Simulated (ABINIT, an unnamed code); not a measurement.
# HgS (P3_221): one start, several treatments of the self-energy

How much does the gap of HgS (P3_221) depend on the approximation to the self-energy?

Method: PBE and many-body steps on it, plane waves, in ABINIT 10.8.3.

This is a report of a sequence of runs, with most program output left out.

## (1) Set-up

It takes space group P3_221 (No. 154, trigonal). Conventional cell: a = 4.431 Å, b = 4.431 Å, c = 9.746 Å, α = 90.00°, β = 90.00°, γ = 120.00°. Hg has 2 S at 2.39 Å nearest. Nearest to S lie 2 Hg at 2.39 Å. Farther neighbours and most contacts between anions are not listed.

The cell and positions are those that the Materials Project relaxed with its own functionals (PBE, PBE+U or r2SCAN), kept fixed. Spin-orbit coupling is left out unless a step names it.

## (2) Empty states on the mesh, 3×3×2 mesh, 360 bands

This step: ABINIT 10.8.3; DFT, PBE, plane waves, norm-conserving pseudopotentials.

The sums over transitions need many empty states on a uniform mesh; this step solves for them.

Contents of run.abi:

```
acell 3*1.0 Angstrom
rprim 
  4.430708136521 0.000000000020 0.000000000000
  -2.215354068278 3.837105802972 0.000000000000
  0.000000000000 0.000000000000 9.745591000000
ntypat 2
znucl 80 16
natom 6
typat 1 1 1 2 2 2
xred 
  0.241550000000 -0.000000000000 0.666666666667
  0.758450000000 0.758450000000 -0.000000000000
  0.000000000000 0.241550000000 0.333333333333
  0.543488000000 -0.000000000000 0.166666666667
  0.456512000000 0.456512000000 0.500000000000
  0.000000000000 0.543488000000 0.833333333333
pp_dirpath "pseudos"
pseudos "Hg.upf, S.upf"
ecut 29
ngkpt 3 3 2
nshiftk 1
shiftk 0 0 0
kptopt 1
chksymbreak 0
iscf -2
irdden 1
istwfk *1
nband 360
nbdbuf 32
tolwfr 1e-09
nstep 60
prtvol 0
indata_prefix "in"
outdata_prefix "out"
tmpdata_prefix "tmp"
```

Command:

```sh
$ OMP_NUM_THREADS=1 mpirun -n 6 abinit run.abi > log
```

Run time: 5.3 min. Hardware: 6 MPI ranks of Intel Xeon Platinum 8223CL at 3.00GHz (Skylake/Cascade Lake), shared host; peak memory 0.88 GiB.

Numbers from this step:

```yaml
gap: 1.682 eV
k_of_the_valence_top: 0, 0, 0.5
k_of_the_conduction_bottom: 0, 0, 0
least_direct_gap: 1.694 eV
k_points_computed: 6
lowest_point_of_the_top_converged_band_above_the_valence_top: 77.2643 eV
```

On this mesh the gap is 1.682 eV.

The density comes from a self-consistent run that is not shown.

## (3) Screening, 3×3×2 mesh, 157 bands, screening to 114.3 eV

The RPA dielectric matrix is built and inverted for each q.

This step: RPA screening on PBE, plane waves, norm-conserving pseudopotentials.

Edit run.abi of step 2 so:

```diff
@@ -24,10 +24,11 @@
 chksymbreak 0
-iscf -2
-irdden 1
 istwfk *1
-nband 360
-nbdbuf 32
-tolwfr 1e-09
-nstep 60
-prtvol 0
+occopt 1
+irdwfk 1
+optdriver 3
+nband 157
+ecuteps 4.2
+inclvkb 2
+awtr 1
+symchi 1
 indata_prefix "in"
```

Command:

```sh
$ OMP_NUM_THREADS=1 mpirun -n 8 abinit run.abi > log
```

Run time: 2.6 min. Hardware: 8 MPI ranks; peak memory 4.3 GiB; 20 min of CPU time.

Numbers from this step:

- ε∞ with local fields, on this mesh, along the program's q direction: 6.330
- the same without local fields: 7.780
- plasma frequency: 25.48 eV
- plane waves in the screening matrix: 461

Local fields lower ε∞ by 19 %. On a Γ-centred mesh this coarse the value itself is usually too large, while a short band sum pulls it down.

## (4) G0W0, Godby-Needs plasmon pole

The self-energy is evaluated for the states that the input lists, and the levels follow from it, in one-shot runs by the linearised quasiparticle equation.

This step: G0W0 on PBE, plane waves, norm-conserving pseudopotentials.

Edit run.abi of step 3 so:

```diff
@@ -27,8 +27,17 @@
 irdwfk 1
-optdriver 3
+optdriver 4
 nband 157
+gwcalctyp 0
+ecutsigx 29
+symsigma 1
+nkptgw 2
+kptgw 
+  0.0000000000 0.0000000000 0.5000000000
+  0.0000000000 0.0000000000 0.0000000000
+bdgw 
+  38 41
+  38 42
 ecuteps 4.2
-inclvkb 2
-awtr 1
-symchi 1
+irdscr 1
+ppmodel 1
 indata_prefix "in"
```

Wall time 19 s (8 MPI ranks); peak memory 2.6 GiB.

Numbers from this step:

```yaml
g0w0_gap_on_the_points_computed: 2.737 eV
starting_gap_on_the_mesh: 1.682 eV
k_of_the_valence_top: 0, 0, 0.5
k_of_the_conduction_bottom: 0, 0, 0
z_at_the_valence_top: 0.781
z_at_the_conduction_bottom: 0.804
least_direct_g0w0_gap_on_the_computed_points: 2.746 eV
```

The gap on the mesh goes from 1.68 eV to 2.74 eV, a correction of +1.06 eV.

## (5) G0W0, Engel-Farid plasmon pole

Edit run.abi of step 4 so:

```diff
@@ -41,3 +41,3 @@
 irdscr 1
-ppmodel 1
+ppmodel 4
 indata_prefix "in"
```

Wall time 18 s (8 MPI ranks); peak memory 2.3 GiB; 2.4 min of CPU time.

This step gave:

| Property | Result |
| --- | --- |
| G0W0 gap on the points computed | 2.784 eV |
| starting gap on the mesh | 1.682 eV |
| k of the valence top | 0, 0, 0.5 |
| k of the conduction bottom | 0, 0, 0 |
| Z at the valence top | 0.786 |
| Z at the conduction bottom | 0.812 |
| least direct G0W0 gap on the computed points | 2.795 eV |

Against G0W0 in ABINIT (3×3×2 mesh, 157 bands, screening to 114.3 eV, Godby-Needs plasmon pole), the gap moves by +0.047 eV.

## (6) G0W0, Hybertsen-Louie plasmon pole

Edit run.abi of step 5 so:

```diff
@@ -41,3 +41,3 @@
 irdscr 1
-ppmodel 4
+ppmodel 2
 indata_prefix "in"
```

Elapsed: 19 s, on 8 MPI ranks; peak memory 2.4 GiB.

Numbers from this step:

* G0W0 gap on the points computed: 2.879 eV
* starting gap on the mesh: 1.682 eV
* k of the valence top: 0, 0, 0.5
* k of the conduction bottom: 0, 0, 0
* least direct G0W0 gap on the computed points: 2.890 eV

Against G0W0 in ABINIT (3×3×2 mesh, 157 bands, screening to 114.3 eV, Godby-Needs plasmon pole), the gap moves by +0.142 eV.

## (7) One-shot Hartree-Fock

This step: one-shot Hartree-Fock on PBE, plane waves, norm-conserving pseudopotentials.

Edit run.abi of step 6 so:

```diff
@@ -28,4 +28,4 @@
 optdriver 4
-nband 157
-gwcalctyp 0
+nband 43
+gwcalctyp 5
 ecutsigx 29
@@ -39,5 +39,4 @@
   38 42
-ecuteps 4.2
-irdscr 1
-ppmodel 2
+ixc_sigma 40
+fftgw 31
 indata_prefix "in"
```

Run time: 6.2 s. Hardware: 8 MPI ranks; peak memory 1 GiB.

This step gave:

| Quantity | Value |
| --- | --- |
| quasiparticle gap on the points computed | 7.799 eV |
| starting gap on the mesh | 1.682 eV |
| k of the valence top | 0, 0, 0.5 |
| k of the conduction bottom | 0, 0, 0 |
| least direct quasiparticle gap on the computed points | 7.801 eV |

Against G0W0 in ABINIT (3×3×2 mesh, 157 bands, screening to 114.3 eV, Godby-Needs plasmon pole), the gap moves by +5.062 eV.

## (8) The runs together

Times are wall times on 8 MPI ranks of Intel Xeon Platinum 8223CL at 3.00GHz (Skylake/Cascade Lake), shared host, good to a factor of about two. A run's time includes the screening step that it read.

```
                               run   mesh  bands  screening cutoff (eV)  DFT gap (eV)  gap on the mesh (eV)  direct (eV)  ε∞ used     time
    G0W0, Godby-Needs plasmon pole  3×3×2    157                  114.3         1.682                 2.737        2.746     6.33  2.9 min
    G0W0, Engel-Farid plasmon pole  3×3×2    157                  114.3         1.682                 2.784        2.795     6.33  2.9 min
G0W0, Hybertsen-Louie plasmon pole  3×3×2    157                  114.3         1.682                 2.879        2.890     6.33  2.9 min
             one-shot Hartree-Fock  3×3×2      -                      -         1.682                 7.799        7.801        -    6.2 s
```

## (9) Summary of results

* G0W0, Godby-Needs plasmon pole: 2.737 eV
* G0W0, Engel-Farid plasmon pole: 2.784 eV
* G0W0, Hybertsen-Louie plasmon pole: 2.879 eV
* one-shot Hartree-Fock: 7.799 eV
* known limits: not at the basis limit; no spin-orbit coupling; coarse k mesh

In words: G0W0, Engel-Farid plasmon pole: +0.047 eV against G0W0, Godby-Needs plasmon pole. G0W0, Hybertsen-Louie plasmon pole: +0.142 eV against G0W0, Godby-Needs plasmon pole. One-shot Hartree-Fock: +5.062 eV against G0W0, Godby-Needs plasmon pole. Bare exchange alone opens the gap to 7.80 eV; against G0W0, correlation takes back 5.06 eV. Bands and cutoff are finite, so the gap is not at the basis limit. The miss can reach some tenths of an eV and take either sign; the mesh is an error of its own. In the G0W0 runs levels were corrected at 2 k points alone, so a gap called «on the mesh» is the least over those, and an edge elsewhere would be missed. The 3×3×2 mesh is coarse for this cell, which bears on the long-range parts of exchange and screening. The many-body steps are scalar-relativistic: spin-orbit coupling is not in them.

[Paths, hosts, dates, memory and timing lines, banners, echoed tables and standing remarks are left out of the program output.]

[Logs are printed without paths, hosts, clocks, repeated set-up lines and the standing remarks that a program may print on its own settings, such as how far it seeks lower states.]

[Runs of the session that timed out or met a known fault of the program may be left out.]

[Hosts, paths, dates, database ids (printed as entryN), source tags and the programs' standing remarks are cut or masked in the printed files.]

[G0W0 gaps are taken among the corrected bands and points alone; a level outside them can change the order at an edge.]

[Where the unnamed code stands beside ABINIT at settings called matched, ABINIT's density can come from a denser mesh and the files from another edition; pairs whose starting gaps differed by over 0.03 eV were left out, so agreement reads better than it is.]
